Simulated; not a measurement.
# V_Al-V_O in Al2O3 (R-3c), charge −1, part 2 of 2

How does the lattice of Al2O3 (R-3c) respond to V_Al-V_O at charge −1, and which states lie at the filling edge? The model is a cell of 80 host atoms with 1 Al and 1 O taken out.

Plane-wave PAW DFT, PBEsol; relaxation and single points of a defect supercell at fixed charge in a uniform background.

So far: Starting point; Relaxation, PBEsol.

## Step 2: Relaxation, PBEsol (continued)

Level of this step: plane-wave PAW DFT, PBEsol; relaxation of all atoms of a defect supercell at fixed charge in a uniform background; PAW set soft_1.

Relaxation path:

```
step  energy less that of the first step (eV)  largest force component (eV/Å)
   1                                   0.0000                          4.6930
   2                                  -3.6734                          3.4534
   3                                  -5.6924                          1.6242
   4                                  -6.1720                          0.4340
   5                                  -6.2054                          0.1365
   6                                  -6.2113                          0.0293
   7                                  -6.2115                          0.0043
```

The atoms that moved most (Å, from the sites as typed, ahead of the random displacement, the mean shift of all atoms taken out):

```
atom      dx      dy      dz  length
Al40   0.073   0.211   0.140   0.263
 Al1   0.007   0.002   0.223   0.223
Al51  -0.025  -0.106  -0.153   0.188
Al61  -0.003  -0.175   0.014   0.176
Al52   0.051  -0.117   0.102   0.164
Al32   0.135   0.081   0.025   0.160
 O24  -0.090  -0.012  -0.126   0.156
 O25  -0.032   0.137   0.052   0.150
```

The largest force component ends at 0.0043 eV/Å, within the tolerance of 0.02 eV/Å. The energy fell by 6.21 eV, counted from the randomly displaced start.

Neighbours of the ideal centre at the end:

```
atom  distance (Å)
 O17         2.257
 O46         2.265
Al51         2.350
 O25         2.362
 O19         2.372
 O15         2.656
Al40         2.704
Al52         2.844
 O55         2.884
Al61         2.903
```

## Step 3: Single point on the relaxed structure

Defect states can disperse in a cell of this size, so the energy is taken again at a 2×2×2 shifted mesh, on the relaxed structure. This run also reports how far each state near the gap is spread.

The sampling is now a 2×2×2 shifted mesh.

qm1.point/input.yaml

```yaml
crystal:
  checkpoint: "../qm1.relax.run"
  host: checkpoint
total_charge: -1
basis:
  ecutwfc: 420
  xc_grid: 2
hamiltonian:
  xc: pbesol
  pseudopotentials: { kind: paw, paw: { folder: soft_1 }, xc_functional: pbe }
kpoints:
  mp_grid: { grid: [2, 2, 2], shift: [0.5, 0.5, 0.5] }
scf:
  occupations: { method: fermi_dirac, width: 0.01 }
  max_iter: 80
output:
  forces: true
  eigenvalues: true
  charged_corrections:
    epsilon: [3.29, 3.29, 3.26]
    static_epsilon: [9.66, 9.66, 11.75]
    defect_position: [0.525512, 0.35197, 0.449054]
  eigenstates: { localisation: true }
  populations: true
  band_densities: [{ bands: [v1, v1] }, { bands: [c1, c1] }]
  write_density: true
  write_potential: true
  volumetric_format: npy
checkpoint:
  read: "../qm1.relax.run"
  write: "../qm1.point.run"
  compress: false
  write_wavefunctions: false
  write_every: 100000
```

Started as:

```bash
> dft run input.yaml --threads 4 --pin off --max-ram 7536MiB --backend cpu --events-out ev --progress --plain --runs-dir out
```

Numbers of over 12 decimals in the logs are rounded to 6 here.

The log of the run:

```text
[...]
crystal.checkpoint: the structure is that of <dir>, a `relax` run, at its step 7: its result, under pbesol at a charge of -1 e; 78 atoms read, 0 with a starting moment; crystal.structure_sha256 for this input is
[...]
Crystal: 78 atoms, lattice volume = 684.717 Å³
Basis set: ecut = 420 eV, 13355 PW (Γ), exchange–correlation on 144×144×144 points (8 copies of the dense FFT grid, shifted against one another)
Bands: 266, of which v1, the nominal top of the filled ones, is band 188 counted from 1 (187 counted from 0)
Symmetry: 1 space group operations
[...]
k-points: 4 of 8 (time reversal used)
[...]
iter 1 solved again at ethr=2.22e-7 eV; its pass at ethr=3.10e-3 eV (dr2=8.36e-4 eV) is discarded
[...]
SCF iter   6: F=-42728.098854 eV  HF=-42728.098854 eV  |F-HF|=6.19e-8  |Δ(HF+E_count)|=   1.85e-8  Δρ=2.57e-6  dr2=5.60e-8  ethr=2.66e-11  ⟨swp⟩=22.0  Hψ=9378  notcnv=0
SCF 1 converged in 6 iterations: F = -42728.098854 eV  dr2 = 5.60e-8
[...]
SCF converged after 6 iterations
Free energy (F): -42728.098854 eV
[...]
Internal energy: -42728.098854 eV  (E = F + TS)
E sigma→0 (E₀):  -42728.098854 eV
Fermi energy:    9.758890 eV
[...]
--- Forces (eV/Å), atoms counted from 1 ---
  atom   1  Al     0.00283821    -0.00537243     0.00293156
  atom   2  Al    -0.00413347    -0.00075859    -0.00137091
  [... 12 atoms left out ...]
  atom  15  O      0.00039316    -0.00915345    -0.00360300
  [... 1 atom left out ...]
  atom  17  O     -0.00658182     0.00620195     0.00613139
  [... 1 atom left out ...]
  atom  19  O     -0.00891040     0.01937022    -0.01159600
  [... 5 atoms left out ...]
  atom  25  O      0.01004129    -0.00149208    -0.01157152
  [... 14 atoms left out ...]
  atom  40  Al    -0.00916917    -0.02545107    -0.00560962
  [... 5 atoms left out ...]
  atom  46  O     -0.00695917    -0.00371441     0.00592495
  [... 4 atoms left out ...]
  atom  51  Al    -0.00882605     0.01086226     0.01656690
  atom  52  Al    -0.00642287     0.01484239    -0.01526741
  [... 2 atoms left out ...]
  atom  55  O     -0.01479680    -0.01342108     0.00806864
  [... 5 atoms left out ...]
  atom  61  Al     0.00574918    -0.00677963    -0.00440237
  [... 17 atoms left out ...]
  max |Σ_I F_I| component: 9.90e-5 eV/Å
[...]
F Makov-Payne    = n/a  (the rows are of the electrons' constant alone; dft place-levels tells what screens the charge)
[...]
--- Band table (eV) ---
[...]
[... further k-points left out ...]
--- Löwdin populations: 78 sites ---
  site symbol       q [e]
     0     Al      1.7503
     1     Al      1.7551
  [... 12 atoms left out ...]
    14      O      6.7626
  [... 1 atom left out ...]
    16      O      6.8139
  [... 1 atom left out ...]
    18      O      6.8306
  [... 5 atoms left out ...]
    24      O      6.8287
  [... 14 atoms left out ...]
    39     Al      1.7139
  [... 5 atoms left out ...]
    45      O      6.8264
  [... 4 atoms left out ...]
    50     Al      1.7054
    51     Al      1.7246
  [... 2 atoms left out ...]
    54      O      6.7783
  [... 5 atoms left out ...]
    60     Al      1.7375
  [... 17 atoms left out ...]
  spilling = 0.008106 (of n_electrons = 376.000000)
--- Band densities, each state counted as filled ---
  window                                       electrons  max residual (eV)  cut levels
  bands: [v1, v1]                               2.000000             3.3e-9           0
  bands: [c1, c1]                               2.000000             5.0e-4           0
```

The job ended after 52 s (4 threads of Arm Neoverse V2, shared host; peak memory 3.5 GiB; 3.3 min of CPU time).

In the SCF lines HF is the Harris–Foulkes energy and dr2 the Hartree energy of the density residual, in eV; the loop may stop once dr2 is under the threshold and the program's other checks hold. Hψ counts applications of the Hamiltonian.

Under PBEsol at a 2×2×2 shifted mesh the largest force component on this structure is 0.03 eV/Å.

From eigenstates.tsv, first k-point; energies on the run's zero. The participation number counts the atoms that a state is spread over, of 78; bands count from 0.

```
spin  band  energy (eV)  occupation  participation  largest share on  share
both   182        7.044        2.00           30.2               O19   0.09
both   183        7.321        2.00           11.3               O17   0.18
both   184        7.502        2.00            6.5               O17   0.35
both   185        7.563        2.00            7.2               O46   0.32
both   186        7.715        2.00            4.4               O24   0.44
both   187        7.970        2.00            4.3               O19   0.36
both   188       11.546        0.00           10.1              Al40   0.23
both   189       13.736        0.00           71.7              Al40   0.03
both   190       14.857        0.00           29.0              Al51   0.11
both   191       15.096        0.00           21.4              Al40   0.14
both   192       15.652        0.00           25.2              Al52   0.13
```

Under PBEsol at the first k-point of a 2×2×2 shifted mesh, the highest filled state is spread over 4 of 78 atoms, and the lowest empty one, 3.58 eV above it, is spread over 10 of 78 atoms.

Valence electrons by atom (Löwdin), nearest atoms first, with the excess over far atoms of the same element, which can also hold differences between inequivalent host sites (the log counts sites from 0):

```
atom  distance from the centre (Å)  electrons  excess
 O17                          2.26      6.814   0.035
 O46                          2.27      6.826   0.048
Al51                          2.35      1.705  -0.048
 O25                          2.36      6.829   0.050
 O19                          2.37      6.831   0.052
 O15                          2.66      6.763  -0.016
Al40                          2.70      1.714  -0.039
Al52                          2.84      1.725  -0.028
```

Smooth density of the highest filled band in the bc plane at fractional x = 0.526, through the centre, with atoms of O and Al within 0.45 Å of it.

Ten steps, logarithmic in the rise over the least value, from '0' (0.00 Å⁻³) to '9' (0.27 Å⁻³), each cell a mean:
```
00000000000000000000000111000
00000000000000000000000000000
00000000000000000000000000000
00000000000000000000000000000
00000000011100000000000010000
00000000013310000000000022000
00000000014410000000000001100
00000000014530000000000001100
00000000001221000000000000000
00000000000000000000000000000
00000000000000000000000000000
00000000000000000000000000000
00000000000000000000000000000
00000000000001111000000000000
00000000000002344310000000000
00000000121002467641000000000
00000000245311479961000100000
00000000048740258974310243210
00000000247752012289852145431
00000000146731000269864113221
00000000013441000146653100000
00000000001221000012321000000
00000000000000000000001221000
00000000000000000000001331000
```
Columns run along b (10.3 Å), rows up along c (10.3 Å). Atoms in or near the plane, at fractional coordinates: O at (0.13, 0.28), O at (0.13, 0.77), O at (0.64, 0.26), O at (0.62, 0.78), Al at (0.08, 0.08), O at (0.37, 0.22), Al at (0.06, 0.58), O at (0.37, 0.71), Al at (0.56, 0.10), O at (0.88, 0.22), Al at (0.57, 0.57), O at (0.87, 0.73).

Smooth density of the lowest empty band in the bc plane at fractional x = 0.526, through the centre, with atoms of O and Al within 0.45 Å of it.

Values in units of 1e-2 Å⁻³, 13 rows by 16 columns, each cell a mean:
```
0.1 0.0 0.0 0.0 0.0 0.0 0.0 0.0 0.0 0.0 0.0 0.0 0.0 0.0 0.1 0.1
0.2 0.1 0.0 0.0 0.1 0.2 0.2 0.0 0.0 0.0 0.0 0.0 0.0 0.0 0.0 0.2
0.1 0.4 0.4 0.0 0.1 0.4 0.9 0.3 0.0 0.1 0.0 0.0 0.0 0.0 0.0 0.1
0.1 2.4 4.9 0.3 0.2 2.8 2.9 0.3 0.1 0.1 0.0 0.0 0.0 0.1 0.2 0.0
0.1 0.1 0.7 1.4 2.1 1.0 1.8 0.2 0.0 0.0 0.0 0.0 0.0 0.0 0.0 0.1
0.1 0.2 2.5 5.1 5.0 3.4 1.1 0.1 0.0 0.0 0.0 0.0 0.0 0.0 0.0 0.0
0.0 0.0 0.8 3.3 4.4 3.8 2.3 0.8 0.1 0.0 0.0 0.0 0.0 0.0 0.0 0.0
0.0 0.0 0.0 0.4 1.3 1.8 1.7 0.9 0.2 0.0 0.0 0.0 0.0 0.0 0.0 0.0
0.0 0.0 0.0 0.0 0.1 0.2 0.4 0.3 0.1 0.1 0.0 0.0 0.0 0.0 0.0 0.0
0.0 0.0 0.0 0.0 0.1 1.5 1.3 0.1 0.0 0.5 0.2 0.0 0.0 0.1 0.0 0.0
0.0 0.0 0.0 0.0 0.0 0.6 1.2 0.1 0.0 0.0 0.0 0.1 0.0 0.0 0.1 0.0
0.0 0.0 0.0 0.0 0.0 0.1 0.3 0.2 0.0 0.0 0.0 0.0 0.0 0.0 0.0 0.0
0.0 0.0 0.0 0.0 0.0 0.0 0.0 0.1 0.0 0.0 0.0 0.0 0.0 0.0 0.0 0.0
```
Columns run along b (10.3 Å), rows up along c (10.3 Å). Atoms in or near the plane, at fractional coordinates: O at (0.13, 0.28), O at (0.13, 0.77), O at (0.64, 0.26), O at (0.62, 0.78), Al at (0.08, 0.08), O at (0.37, 0.22), Al at (0.06, 0.58), O at (0.37, 0.71), Al at (0.56, 0.10), O at (0.88, 0.22), Al at (0.57, 0.57), O at (0.87, 0.73).

Valence density in the bc plane at fractional x = 0.526, through the centre, with atoms of O and Al within 0.45 Å of it. It is the smooth field of the valence electrons, not physical close to the nuclei.

Ten steps, logarithmic in the rise over the least value, from '_' (0.0 e/Å³) to '@' (7.4 e/Å³), each cell a mean:
```
__....::----::--==++++--::..____....::::::::--==++==--::..
........::::::::::--==--::::..........::::::::--====--::..
::::............::::::::::::::::::..........::::::--::::::
--====--::....::------::::::--==++==--::..::--------::::::
==++##**++--::--==++++==--::--++####**--::::==****++==::::
--++##%%##++----++##%%##++----==##%%%%**----==##@@@@##==::
--==**##%%**==--==##@@@@%%++----++####**==----**%%@@@@**==
--::==++**++==::--++##@@%%**==::--==++++==::::--**%%%%##++
--..::--------::..::==++**++==::..::------::::::::==++++==
::......::::....____..::------::......::::----::::::::----
......::::::..__________......::..::::::::--====--::......
....::::::::..________________....::::------==++++--::..__
__....::::::....________________....::--::::--==++==--....
........::::....________________......::::::::----==--::..
::::::..............________....::..........::::::::::::::
======--::....::----::..____::--====--::..::::------::::--
==**##**++--::--++**++==::..::==**##**==::::--++****==--::
--++##%%##==----++%%%%##++::::--**%%%%##==--==**%%@@##++--
--==++####++----++##@@@@##++----==##%%##**==--++%%@@@@##==
--::--++++==--::--++##%%%%**==::--==****++==::--++##%%##++
--::..::----::::::::==++**++==::..::--==----::::::==++++++
::::....::::::--::::::::------::......::::::::::::..::----
..::::::::::----==--::..........::::::::::----==--::......
....::::------==++++==::..____....::::::::--==++++--::..__
```
Columns run along b (10.3 Å), rows up along c (10.3 Å). Atoms in or near the plane, at fractional coordinates: O at (0.13, 0.28), O at (0.13, 0.77), O at (0.64, 0.26), O at (0.62, 0.78), Al at (0.08, 0.08), O at (0.37, 0.22), Al at (0.06, 0.58), O at (0.37, 0.71), Al at (0.56, 0.10), O at (0.88, 0.22), Al at (0.57, 0.57), O at (0.87, 0.73).

From the caveats of place-levels on the PBEsol run of this state at a 2×2×2 shifted mesh, each cut to its opening words:

- charge −1: it parts from the run at its places by a charge that spreads by about 2.1 Å along one vector (1.4 Å or more is wide), by its potential at epsilon [3.29, 3.29, [...]
- charge −1: its displacements don't fall off away from the defect: farther atoms stand 0.032 Å off the host's places

## Step 4: Outcome

- charge: −1
- total moment: none, the run has no spin polarisation
- energy gained in the first finished relaxation of this state as set up: 6.21 eV, from the randomly displaced start
- largest displacement from the ideal sites: 0.26 Å
- atoms nearest to the centre: O 2.26, O 2.27, Al 2.35, O 2.36, O 2.37, O 2.66, Al 2.70 Å
- highest filled state at the first k-point: spread over 4 of 78 atoms
- lowest empty state at the first k-point: 3.58 eV above it, spread over 10 of 78 atoms

What this shows: At charge −1 the cell relaxes by 6.21 eV from its start (a figure that depends in part on that start) in its first finished relaxation; after the last one (PBEsol) atoms stand up to 0.26 Å from the ideal sites; at the first k-point the highest filled state is spread over 4 of 78 atoms and the lowest empty one lies 3.58 eV above it. place-levels (PBEsol) holds charge −1 at 0 μB (lowest) and 2 μB (2.97 eV over the lowest), and puts (0/−1) at 0.92 eV and (−1/−2) at 4.27 eV above the valence top, with a gap of 6.04 eV. The energy fell by 6.211 eV from the randomly displaced start; against the sites as typed, Al40 ends farthest off, by 0.26 Å, once the mean shift is taken out. Against a neutral run at the same places, place-levels reads the difference in charge as wide (2.13 Å where it is widest against the cell, wide from 1.36 Å); the carrier so read can be that of either run. Keep in mind: PBEsol makes the gap too small and tends to spread out bound carriers.

[Logs are printed without paths, hosts, clocks, repeated set-up lines and the standing remarks that a program may print on its own settings, such as how far it seeks lower states.]

[Hosts, paths, dates, database ids (printed as entryN), source tags and the programs' standing remarks are cut or masked in the printed files.]

[A defect's name tells the site on which it was built; relaxed atoms can leave that site.]

[For some hosts the program warned that the k-mesh of the response run may be too coarse for force constants and the static dielectric constant; such warnings are not shown here.]
